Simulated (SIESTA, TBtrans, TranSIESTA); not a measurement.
# Green-function transport: point contact of two Rh(111) tips, apexes (Rh and Rh) 3.06 Å apart as built, 3 x 3 cell (relaxed at zero bias, lead layers held), part 2 of 4

The experiment to be met: low-temperature conductance histograms of Rh, Pd, Ir and Pt show a single peak, centred between 1.5 and 2.5 G0, taken as a one-atom contact (Quantum properties of atomic-sized conductors (review, 2002), arXiv cond-mat/0208239). Which level of theory is enough for the transmission of point contact of two Rh(111) tips, apexes (Rh and Rh) 3.06 Å apart as built, 3 x 3 cell (relaxed at zero bias, lead layers held)? The current runs along the third cell vector; the first and last atoms are layers of the leads.

SIESTA 5.4.2, TBtrans 5.4.2 and TranSIESTA 5.4.2; PBE, numerical atomic orbitals (SZP), PseudoDojo norm-conserving files converted to PSML; other levels are named step by step (the session's first sound run).

So far. Step 2 (Relaxation with the leads held): The path lists 9 of the run's 10 geometries; the energy of the last one is missing from the table. From the first geometry to the last the energy changes by -0.504 eV. Step 3 (The electrode): SIESTA lists orbital radii in bohr. The longest on the lead's atoms, 7.30 bohr, is 3.86 Å, so two such orbitals overlap up to 7.72 Å; the nearest atoms of layers two apart are 8.98 Å apart.

## 4. The junction at zero bias, case PBE, SZP, periodic

This step: PBE, numerical atomic orbitals (SZP), PseudoDojo norm-conserving files converted to PSML; periodic run of the junction (SIESTA 5.4.2).

System of this step: point contact of two Rh(111) tips, apexes (Rh and Rh) 3.06 Å apart as built, 3 x 3 cell as built, then relaxed. The cell holds 71 atoms: 71 Rh. Its edges and angles: a = 8.125 Å, b = 8.125 Å, c = 24.951 Å, α = 90.0°, β = 90.0°, γ = 60.0°. Regions: left electrode layer, 27 atoms (27 Rh); scattering region, 17 atoms (17 Rh); right electrode layer, 27 atoms (27 Rh). The structure's axis is c.

The junction runs as a periodic cell, and its Hamiltonian is saved for the transmission.

Contents of DEV.fdf:

```
SystemLabel DEV
NumberOfAtoms 71
NumberOfSpecies 1
%block ChemicalSpeciesLabel
  1 45 Rh
%endblock ChemicalSpeciesLabel
LatticeConstant 1.0 Ang
%block LatticeVectors
  8.124657 0.000000 0.000000
  4.062328 7.036159 0.000000
  0.000000 0.000000 24.951390
%endblock LatticeVectors
AtomicCoordinatesFormat Ang
%block AtomicCoordinatesAndAtomicSpecies
  0.000000 0.000000 1.105626 1
  1.354109 2.345386 1.105626 1
  2.708219 4.690773 1.105626 1
  2.708219 0.000000 1.105626 1
  4.062328 2.345386 1.105626 1
  5.416438 4.690773 1.105626 1
  5.416438 0.000000 1.105626 1
  6.770547 2.345386 1.105626 1
  8.124657 4.690773 1.105626 1
  1.354109 0.781795 3.316877 1
  2.708219 3.127182 3.316877 1
  4.062328 5.472568 3.316877 1
  4.062328 0.781795 3.316877 1
  5.416438 3.127182 3.316877 1
  6.770547 5.472568 3.316877 1
  6.770547 0.781795 3.316877 1
  8.124657 3.127182 3.316877 1
  9.478766 5.472568 3.316877 1
  2.708219 1.563591 5.528129 1
  4.062328 3.908977 5.528129 1
  5.416438 6.254364 5.528129 1
  5.416438 1.563591 5.528129 1
  6.770547 3.908977 5.528129 1
  8.124657 6.254364 5.528129 1
  8.124657 1.563591 5.528129 1
  9.478766 3.908977 5.528129 1
  10.832876 6.254364 5.528129 1
  5.417059 4.625603 7.664321 1
  4.116056 2.376406 7.660612 1
  6.714419 2.378509 7.664321 1
  5.419316 3.128844 9.729581 1
  5.417550 3.127825 13.018813 1
  5.416756 4.631607 15.086708 1
  4.114894 2.375737 15.084029 1
  6.719465 2.375258 15.086710 1
  2.708219 1.563591 17.212010 1
  4.062328 3.908977 17.212010 1
  5.416438 6.254364 17.212010 1
  5.416438 1.563591 17.212010 1
  6.770547 3.908977 17.212010 1
  8.124657 6.254364 17.212010 1
  8.124657 1.563591 17.212010 1
  9.478766 3.908977 17.212010 1
  10.832876 6.254364 17.212010 1
  0.000000 0.000000 19.423261 1
  1.354109 2.345386 19.423261 1
  2.708219 4.690773 19.423261 1
  2.708219 0.000000 19.423261 1
  4.062328 2.345386 19.423261 1
  5.416438 4.690773 19.423261 1
  5.416438 0.000000 19.423261 1
  6.770547 2.345386 19.423261 1
  8.124657 4.690773 19.423261 1
  1.354109 0.781795 21.634513 1
  2.708219 3.127182 21.634513 1
  4.062328 5.472568 21.634513 1
  4.062328 0.781795 21.634513 1
  5.416438 3.127182 21.634513 1
  6.770547 5.472568 21.634513 1
  6.770547 0.781795 21.634513 1
  8.124657 3.127182 21.634513 1
  9.478766 5.472568 21.634513 1
  2.708219 1.563591 23.845764 1
  4.062328 3.908977 23.845764 1
  5.416438 6.254364 23.845764 1
  5.416438 1.563591 23.845764 1
  6.770547 3.908977 23.845764 1
  8.124657 6.254364 23.845764 1
  8.124657 1.563591 23.845764 1
  9.478766 3.908977 23.845764 1
  10.832876 6.254364 23.845764 1
%endblock AtomicCoordinatesAndAtomicSpecies
XC.Functional GGA
XC.Authors PBE
PAO.BasisSize SZP
PAO.EnergyShift 0.01 Ry
PAO.SplitNorm 0.15
Mesh.Cutoff 300 Ry
ElectronicTemperature 300 K
Spin non-polarized
MaxSCFIterations 200
SCF.MustConverge true
SCF.DM.Tolerance 0.0001
SCF.H.Tolerance 0.001 eV
SCF.Mixer.Method Pulay
SCF.Mixer.Weight 0.05
SCF.Mixer.History 10
WriteMullikenPop 1
%block kgrid.MonkhorstPack
  4 0 0 0.0
  0 4 0 0.0
  0 0 2 0.0
%endblock kgrid.MonkhorstPack
%block TS.Elecs
  Left
  Right
%endblock TS.Elecs
%block TS.Elec.Left
  HS ELEC.TSHS
  chemical-potential Left
  semi-inf-direction -A3
  electrode-position 1
  bulk false
  Eta 0.0001 eV
  Out-of-core true
  tbt.Out-of-core false
%endblock TS.Elec.Left
%block TS.Elec.Right
  HS ELEC.TSHS
  chemical-potential Right
  semi-inf-direction +A3
  electrode-position end -1
  bulk false
  Eta 0.0001 eV
  Out-of-core true
  tbt.Out-of-core false
%endblock TS.Elec.Right
%block TS.ChemPots
  Left
  Right
%endblock TS.ChemPots
%block TS.ChemPot.Left
  mu V/2
  contour.eq
    begin
      C-Left
      T-Left
    end
%endblock TS.ChemPot.Left
%block TS.Contour.C-Left
  part circle
  from -100.0 eV + V/2 to -10 kT + V/2
  points 40
  method g-legendre
%endblock TS.Contour.C-Left
%block TS.Contour.T-Left
  part tail
  from prev to inf
  points 10
  method g-fermi
%endblock TS.Contour.T-Left
%block TS.ChemPot.Right
  mu -V/2
  contour.eq
    begin
      C-Right
      T-Right
    end
%endblock TS.ChemPot.Right
%block TS.Contour.C-Right
  part circle
  from -100.0 eV - V/2 to -10 kT - V/2
  points 40
  method g-legendre
%endblock TS.Contour.C-Right
%block TS.Contour.T-Right
  part tail
  from prev to inf
  points 10
  method g-fermi
%endblock TS.Contour.T-Right
TS.Elecs.Neglect.Principal true
TS.Contours.Eq.Pole 2.5 eV
%block TS.Contours.nEq
  neq
%endblock TS.Contours.nEq
%block TS.Contour.nEq.neq
  part line
  from -|V|/2 - 5 kT to |V|/2 + 5 kT
  delta 0.02 eV
  method mid-rule
%endblock TS.Contour.nEq.neq
SaveElectrostaticPotential true
DM.UseSaveDM true
SolutionMethod diagon
TS.HS.Save true
```

The run is started by

```bash
OMP_NUM_THREADS=1 mpirun -n 8 siesta DEV.fdf > periodic.scf0.out
```

Log:

```text
[set-up: chosen lines alone; mixer, timer, moment and ruler lines and repeats of a warning are left out throughout]
                           *  WELCOME TO SIESTA  *
reinit: Reading from file DEV.fdf
reinit: System Label: DEV
Semicore shell(s) with  8 electrons included in the valence for Rh
# WARNING: This information might be incomplete!
siesta: System type = bulk
initatomlists: Number of atoms, orbitals, and projectors:     71   923  1278
redata: Spin configuration                          = none
redata: Mesh Cutoff                                 =   300.0000 Ry
redata: Max. number of SCF Iter                     =      200
Total number of electrons:  1207.000000
siesta: k-grid: Number of k-points = 23
Attempting to read DM from file... Failed...
InitMesh: MESH = 80 x 80 x 270 = 1728000
InitMesh: Mesh cutoff (required, used) =   300.000   323.624 Ry
[...]
iscf     Eharris(eV)        E_KS(eV)     FreeEng(eV)     dDmax    Ef(eV) dHmax(eV)
   scf:    1  -224411.080227  -225868.052948  -225868.218189  0.543308 -0.903197 68.014282
   scf:    2  -170099.608496  -209508.366146  -209508.523874  1.722856 -1.743543406.199337
   scf:    3  -224234.969287  -226276.902779  -226277.077765  1.573729 -1.374692 38.846190
   scf:    4  -225984.779918  -226286.896045  -226287.080735  0.124538 -1.405933 38.531253
   scf:    5  -226388.027081  -226394.754974  -226394.928878  0.176369 -1.543667 19.399700
   scf:    6  -226497.476882  -226462.744317  -226462.929897  0.092567 -2.383015  9.633463
   scf:    7  -226477.296452  -226476.768507  -226476.967889  0.113649 -2.851342  7.812841
   scf:    8  -226485.001088  -226486.350327  -226486.560909  0.114307 -3.218013  4.831999
   scf:    9  -226490.143601  -226489.417213  -226489.634635  0.060375 -3.391903  3.676820
   scf:   10  -226490.999504  -226490.642575  -226490.866375  0.064078 -3.503424  4.563804
   scf:   11  -226495.367483  -226493.637748  -226493.864385  0.058997 -3.554364  2.021592
   scf:   12  -226494.694141  -226494.669310  -226494.900163  0.036004 -3.570384  0.794456
   scf:   13  -226494.718446  -226494.737732  -226494.970169  0.008713 -3.586733  0.439709
   scf:   14  -226494.748019  -226494.749426  -226494.982105  0.003236 -3.584261  0.182777
   scf:   15  -226494.753507  -226494.751866  -226494.984724  0.001214 -3.584478  0.139304
   scf:   16  -226494.757407  -226494.754815  -226494.987864  0.002133 -3.583656  0.130400
   scf:   17  -226494.762858  -226494.759344  -226494.992756  0.005736 -3.581743  0.062513
   scf:   18  -226494.761546  -226494.760733  -226494.994466  0.003567 -3.580045  0.019743
   scf:   19  -226494.760770  -226494.760781  -226494.994642  0.000625 -3.579957  0.023137
   scf:   20  -226494.760831  -226494.760825  -226494.994745  0.000219 -3.579773  0.017824
   scf:   21  -226494.761085  -226494.760979  -226494.995008  0.001010 -3.579467  0.024166
   scf:   22  -226494.760899  -226494.760963  -226494.995193  0.000974 -3.579064  0.016077
   scf:   23  -226494.760927  -226494.760958  -226494.995215  0.000329 -3.578872  0.013395
   scf:   24  -226494.760917  -226494.760944  -226494.995231  0.000323 -3.578706  0.008904
   scf:   25  -226494.760961  -226494.760955  -226494.995238  0.000061 -3.578611  0.003266
   scf:   26  -226494.760940  -226494.760948  -226494.995241  0.000045 -3.578610  0.004261
   scf:   27  -226494.760962  -226494.760955  -226494.995247  0.000072 -3.578554  0.002842
   scf:   28  -226494.760975  -226494.760966  -226494.995252  0.000082 -3.578548  0.002882
   scf:   29  -226494.760959  -226494.760963  -226494.995253  0.000045 -3.578577  0.001825
   scf:   30  -226494.760954  -226494.760959  -226494.995254  0.000025 -3.578698  0.001417
   scf:   31  -226494.760951  -226494.760955  -226494.995255  0.000029 -3.578730  0.001442
   scf:   32  -226494.760944  -226494.760950  -226494.995255  0.000016 -3.578797  0.000639
SCF Convergence by DM+H criterion
max |DM_out - DM_in|         :     0.0000156337
max |H_out - H_in|      (eV) :     0.0006387326
SCF cycle converged after 32 iterations
[...]
siesta: E_KS(eV) =          -226494.7609
[...]
Max    0.683787    constrained
[...]
siesta: Final energy (eV):
siesta:  Band Struct. =  -37114.660287
siesta:       Kinetic =   74965.058195
siesta:       Hartree =  425066.701720
siesta:         Edftu =       0.000000
siesta:       Eso     =       0.000000
siesta:    Ext. field =       0.000000
siesta:         Exch. =  -34334.392295
siesta:         Corr. =   -2170.075666
siesta:     Bulk bias =       0.000000
siesta:   Exch.-corr. =  -36504.467961
siesta:  Ion-electron = -931959.357861
siesta:       Ion-ion =  241937.304957
siesta:       Ekinion =       0.000000
siesta: D3 dispersion =       0.000000
siesta:         Total = -226494.760950
siesta:         Fermi =      -3.578797
[...]
WARNING: BASIS_ENTHALPY and BASIS_HARRIS_ENTHALPY files are deprecated. They will be removed in future releases.
[...]
dhscf: Vacuum level (max, mean) =    1.090257    0.869210 eV
[...]
Job completed
Job completed
```

Run time: 7.7 min. Hardware: 8 MPI ranks of Arm Neoverse V2, shared host; peak memory 2.2 GiB.

This step gave:

| Quantity | Value |
| --- | --- |
| free energy | -226494.9953 eV |
| Fermi energy | -3.579 eV |
| orbitals | 923 |

This run is periodic; the leads' self-energies come in only at the next step. The largest force on an atom between the electrode layers is 0.70 eV/Å; atoms there that the relaxation held count too.

## 5. Transmission at zero bias, case PBE, SZP, periodic

This step: PBE, numerical atomic orbitals (SZP), PseudoDojo norm-conserving files converted to PSML; Hamiltonian of the periodic cell between leads' self-energies (TBtrans 5.4.2).

T(E) comes from the Green function of the saved Hamiltonian with both leads attached, energy by energy.

Contents of TBT.fdf:

```
TS.Voltage 0 eV
TBT.HS DEV.TSHS
%block TBT.k
  4 0 0 0.0
  0 4 0 0.0
  0 0 1 0.0
%endblock TBT.k
%block TBT.Contour.line
  from -1.02 eV to 1.02 eV
  delta 0.04 eV
  method mid-rule
%endblock TBT.Contour.line
TBT.T.Bulk true
TBT.DOS.Gf true
TBT.T.Eig 5
TBT.Elecs.Eta 0.0001 eV
%include DEV.fdf
```

The run is started by

```bash
OMP_NUM_THREADS=1 mpirun -n 8 tbtrans TBT.fdf > periodic.tbt0.out
```

Log:

```text
[set-up: chosen lines alone; mixer, timer, moment and ruler lines and repeats of a warning are left out throughout]
                           *  WELCOME TO TBtrans  *
reinit: Reading from file TBT.fdf
reinit: System Label: DEV
tbt: Number of transport k-points = 10
tbt: Electronic temperature (reference)             =  300.0000 K
tbt: No applied bias
tbt:           >> Electrodes <<
tbt: >> Left
tbt:   Chemical shift                               =    0.000000 eV
tbt:   Electronic temperature                       =  300.000000 K
tbt:   Electrode self-energy imaginary Eta          =  0.1000E-03 eV
tbt: >> Right
tbt:   Chemical shift                               =    0.000000 eV
tbt:   Electronic temperature                       =  300.000000 K
tbt:   Electrode self-energy imaginary Eta          =  0.1000E-03 eV
ts:              >> TBtrans contour <<
 Left principal cell is perfect!
 Right principal cell is perfect!
Region (17): [A]-device
  [ 28 -- 44 ]
  [ 1 -- 27 ]
  [ 28 -- 32 ]
  [ 45 -- 71 ]
  [ 32 -- 44 ]
Region (2): [TRI] device region
tbt: [memory] sum of electrode and sparse: 34.107 MB
tbt: Estimated file size of DEV.TBT.nc: 1.822 MB
[...]
Currents (ensure entire Fermi function window):
Left -> Right, V [V] / I [A]:  0.00000     V /  0.00000     A
Left -> Right, V [V] / P [W]:  0.00000     V /  0.00000     W
```

Run time: 4.6 min. Hardware: 8 MPI ranks; peak memory 0.85 GiB.

This step gave:

| Property | Result |
| --- | --- |
| transmission at the Fermi level | 1.144 |
| open channels of the lead | 14.62 |
| conductance | 1.166 G₀ |

One spin. Table of transmission by energy, zero at the Fermi level:

| energy (eV) | transmission |
| --- | --- |
| -1.000 | 0.950 |
| -0.960 | 1.01 |
| -0.880 | 1.02 |
| -0.840 | 1.02 |
| -0.800 | 0.984 |
| -0.720 | 0.916 |
| -0.680 | 1.09 |
| -0.640 | 1.11 |
| -0.560 | 0.962 |
| -0.520 | 0.954 |
| -0.440 | 1.04 |
| -0.400 | 1.04 |
| -0.360 | 1.16 |
| -0.320 | 1.32 |
| -0.280 | 1.16 |
| -0.240 | 1.10 |
| -0.200 | 1.01 |
| -0.120 | 1.12 |
| -0.080 | 1.12 |
| -0.040 | 1.06 |
| 0.000 | 1.14 |
| 0.040 | 1.21 |
| 0.080 | 1.41 |
| 0.120 | 1.56 |
| 0.200 | 1.67 |
| 0.240 | 2.07 |
| 0.280 | 2.43 |
| 0.320 | 2.57 |
| 0.360 | 2.55 |
| 0.400 | 2.42 |
| 0.440 | 2.27 |
| 0.520 | 1.34 |
| 0.560 | 1.14 |
| 0.640 | 1.06 |
| 0.680 | 1.05 |
| 0.720 | 1.03 |
| 0.800 | 0.975 |
| 0.840 | 0.940 |
| 0.880 | 0.934 |
| 0.960 | 0.913 |
| 1.000 | 0.912 |

At the mean Fermi level; k in fractions of b1, b2. Transmission by k:

| k1 | k2 | weight | t |
| --- | --- | --- | --- |
| -0.25 | -2.40e-17 | 0.125 | 1.363 |
| 0 | 0 | 0.0625 | 0.9321 |
| 0.5 | 4.80e-17 | 0.0625 | 1.384 |
| -0.25 | 0.25 | 0.125 | 0.8388 |
| 0 | 0.25 | 0.125 | 1.363 |
| 0.25 | 0.25 | 0.125 | 1.361 |
| 0.5 | 0.25 | 0.125 | 0.8399 |
| -0.25 | 0.5 | 0.125 | 0.8399 |
| 0 | 0.5 | 0.0625 | 1.383 |
| 0.5 | 0.5 | 0.0625 | 1.387 |

One spin. Open channels of the lead against energy, zero at the Fermi level:

energy (eV), open channels of the lead and a bar from the least value:
```
   -1.000       17.7 ############################
   -0.920       16.5 #########################
   -0.800       15.7 #######################
   -0.720       14.2 ####################
   -0.600       15.7 #######################
   -0.520       15.7 #######################
   -0.440       17.6 ############################
   -0.320       16.9 ##########################
   -0.240       15.7 #######################
   -0.160       16.1 ########################
   -0.040       15.4 #######################
    0.000       14.6 #####################
    0.040       15.4 #######################
    0.160       18.4 #############################
    0.240       18.7 ##############################
    0.320       17.2 ###########################
    0.440       16.1 ########################
    0.520       15.8 ########################
    0.600       10.9 #############
    0.720        8.3 #######
    0.800        6.4 ###
    0.920        5.1 
    1.000        5.1
```

The eigenchannel transmission by energy, zero at the Fermi level:

| energy (eV) | channel 1 | channel 2 | channel 3 | channel 4 | channel 5 |
| --- | --- | --- | --- | --- | --- |
| -1.000 | 0.878 | 0.0499 | 0.0166 | 0.00508 | 2.9e-4 |
| -0.920 | 0.958 | 0.0469 | 0.0135 | 0.00522 | 4.4e-4 |
| -0.800 | 0.884 | 0.0625 | 0.0305 | 0.00542 | 5.8e-4 |
| -0.720 | 0.724 | 0.111 | 0.0741 | 0.00604 | 7.0e-4 |
| -0.600 | 0.765 | 0.169 | 0.0956 | 0.0238 | 0.00112 |
| -0.520 | 0.587 | 0.180 | 0.119 | 0.0655 | 0.00211 |
| -0.400 | 0.514 | 0.268 | 0.178 | 0.0748 | 0.00297 |
| -0.320 | 0.653 | 0.410 | 0.230 | 0.0252 | 0.00232 |
| -0.200 | 0.719 | 0.167 | 0.110 | 0.0116 | 0.00154 |
| -0.120 | 0.857 | 0.148 | 0.108 | 0.00584 | 8.8e-4 |
| 0.000 | 0.846 | 0.192 | 0.102 | 0.00297 | 3.7e-4 |
| 0.120 | 0.932 | 0.429 | 0.201 | 0.00168 | 2.8e-4 |
| 0.200 | 0.825 | 0.494 | 0.346 | 0.00174 | 2.8e-4 |
| 0.320 | 0.961 | 0.886 | 0.725 | 0.00115 | 1.8e-4 |
| 0.400 | 0.968 | 0.841 | 0.612 | 8.0e-4 | 3.3e-4 |
| 0.480 | 0.958 | 0.438 | 0.273 | 4.4e-4 | 2.1e-4 |
| 0.600 | 0.984 | 0.0669 | 0.0311 | 1.7e-4 | 2.4e-5 |
| 0.720 | 0.987 | 0.0354 | 0.00898 | 9.7e-5 | 6.9e-6 |
| 0.800 | 0.947 | 0.0233 | 0.00500 | 8.5e-5 | 9.5e-7 |
| 0.880 | 0.909 | 0.0192 | 0.00562 | 2.8e-5 | 1.0e-6 |
| 1.000 | 0.891 | 0.0147 | 0.00576 | 6.2e-6 | 1.1e-7 |

The conductance is 1.17 G0. The largest eigenchannels at the Fermi level pass 0.85, 0.19 and 0.10 (means over the transverse mesh). By hand: With G0 = 2e²/h = 77.48 µS, G = 1.17 × 77.48 µS = 90.3 µS, a resistance of 11.1 kΩ a cell.

## 6. Self-consistent junction, 0 V, case basis SZ

This step: PBE, numerical atomic orbitals (SZ), PseudoDojo norm-conserving files converted to PSML; periodic run of the junction (SIESTA 5.4.2).

Changed here: basis SZ. A smaller basis is cheaper as a rule and a larger one more complete; the conductance shows what that is worth. The electrode was run again at this level first.

Edit DEV.fdf of step 4 so:

```diff
@@ -88,3 +88,3 @@
 XC.Authors PBE
-PAO.BasisSize SZP
+PAO.BasisSize SZ
 PAO.EnergyShift 0.01 Ry
```

The run is started by

```bash
OMP_NUM_THREADS=1 mpirun -n 8 siesta DEV.fdf > sz.scf0.out
```

Log:

```text
[...]
initatomlists: Number of atoms, orbitals, and projectors:     71   710  1278
siesta: k-grid: Number of k-points = 23
Attempting to read DM from file... Failed...
InitMesh: MESH = 80 x 80 x 270 = 1728000
[...]
iscf     Eharris(eV)        E_KS(eV)     FreeEng(eV)     dDmax    Ef(eV) dHmax(eV)
[...]
scf:   28  -226341.105621  -226341.105643  -226341.356311  0.000275 -1.729458  0.002296
   scf:   29  -226341.105625  -226341.105634  -226341.356311  0.000091 -1.729334  0.001649
   scf:   30  -226341.105625  -226341.105630  -226341.356311  0.000061 -1.729313  0.001037
   scf:   31  -226341.105631  -226341.105630  -226341.356312  0.000086 -1.729247  0.000773
[...]
SCF Convergence by DM+H criterion
max |DM_out - DM_in|         :     0.0000859664
max |H_out - H_in|      (eV) :     0.0007727303
SCF cycle converged after 31 iterations
siesta:         Total = -226341.105630
siesta:         Fermi =      -1.729247
dhscf: Vacuum level (max, mean) =    0.644405    0.608115 eV
Job completed
```

Elapsed: 4.2 min, on 8 MPI ranks; peak memory 1.8 GiB.

## 7. T(E) at 0 V, case basis SZ

This step: PBE, numerical atomic orbitals (SZ), PseudoDojo norm-conserving files converted to PSML; Hamiltonian of the periodic cell between leads' self-energies (TBtrans 5.4.2).

TBT.fdf is that of step 5.

The run is started by

```bash
OMP_NUM_THREADS=1 mpirun -n 8 tbtrans TBT.fdf > sz.tbt0.out
```

Log:

```text
[set-up: chosen lines alone; mixer, timer, moment and ruler lines and repeats of a warning are left out throughout]
                           *  WELCOME TO TBtrans  *
reinit: Reading from file TBT.fdf
reinit: System Label: DEV
tbt: Number of transport k-points = 10
tbt: Electronic temperature (reference)             =  300.0000 K
tbt: No applied bias
tbt:           >> Electrodes <<
tbt: >> Left
tbt:   Chemical shift                               =    0.000000 eV
tbt:   Electronic temperature                       =  300.000000 K
[...]
tbt:   Electronic temperature                       =  300.000000 K
tbt:   Electrode self-energy imaginary Eta          =  0.1000E-03 eV
ts:              >> TBtrans contour <<
 Left principal cell is perfect!
 Right principal cell is perfect!
Region (17): [A]-device
  [ 28 -- 44 ]
  [ 1 -- 27 ]
  [ 28 -- 32 ]
  [ 45 -- 71 ]
  [ 32 -- 44 ]
Region (2): [TRI] device region
tbt: [memory] sum of electrode and sparse: 16.430 MB
tbt: Estimated file size of DEV.TBT.nc: 1.406 MB
[...]
Currents (ensure entire Fermi function window):
Left -> Right, V [V] / I [A]:  0.00000     V /  0.00000     A
Left -> Right, V [V] / P [W]:  0.00000     V /  0.00000     W
```

The job ended after 2 min (8 MPI ranks; peak memory 0.58 GiB).

One spin. Transmission against energy, zero at the Fermi level:

| energy (eV) | transmission |
| --- | --- |
| -1.000 | 0.982 |
| -0.920 | 1.16 |
| -0.880 | 1.08 |
| -0.800 | 0.855 |
| -0.720 | 0.808 |
| -0.640 | 0.948 |
| -0.600 | 0.941 |
| -0.520 | 0.995 |
| -0.440 | 1.23 |
| -0.360 | 1.22 |
| -0.320 | 1.04 |
| -0.240 | 0.960 |
| -0.160 | 0.991 |
| -0.120 | 0.990 |
| -0.040 | 0.970 |
| 0.000 | 0.991 |
| 0.040 | 1.02 |
| 0.080 | 1.08 |
| 0.120 | 0.888 |
| 0.160 | 0.972 |
| 0.240 | 1.55 |
| 0.320 | 2.07 |
| 0.360 | 1.78 |
| 0.440 | 1.02 |
| 0.520 | 0.929 |
| 0.600 | 0.920 |
| 0.640 | 0.924 |
| 0.720 | 0.910 |
| 0.800 | 0.895 |
| 0.880 | 0.854 |
| 0.920 | 0.840 |
| 1.000 | 0.826 |

The conductance is 0.996 G0, 15 % under that of the case PBE, SZP, periodic. The largest eigenchannels at the Fermi level pass 0.90, 0.077 and 0.016 (means over the transverse mesh).

(Continued in part 3 of 4.)

[Logs are printed without paths, hosts, clocks, repeated set-up lines and the standing remarks that a program may print on its own settings, such as how far it seeks lower states.]

[Hosts, paths, dates, database ids (printed as entryN), source tags and the programs' standing remarks are cut or masked in the printed files.]

[The hand estimate by Mott's formula is printed only where it lies within 25 % of the full integral.]
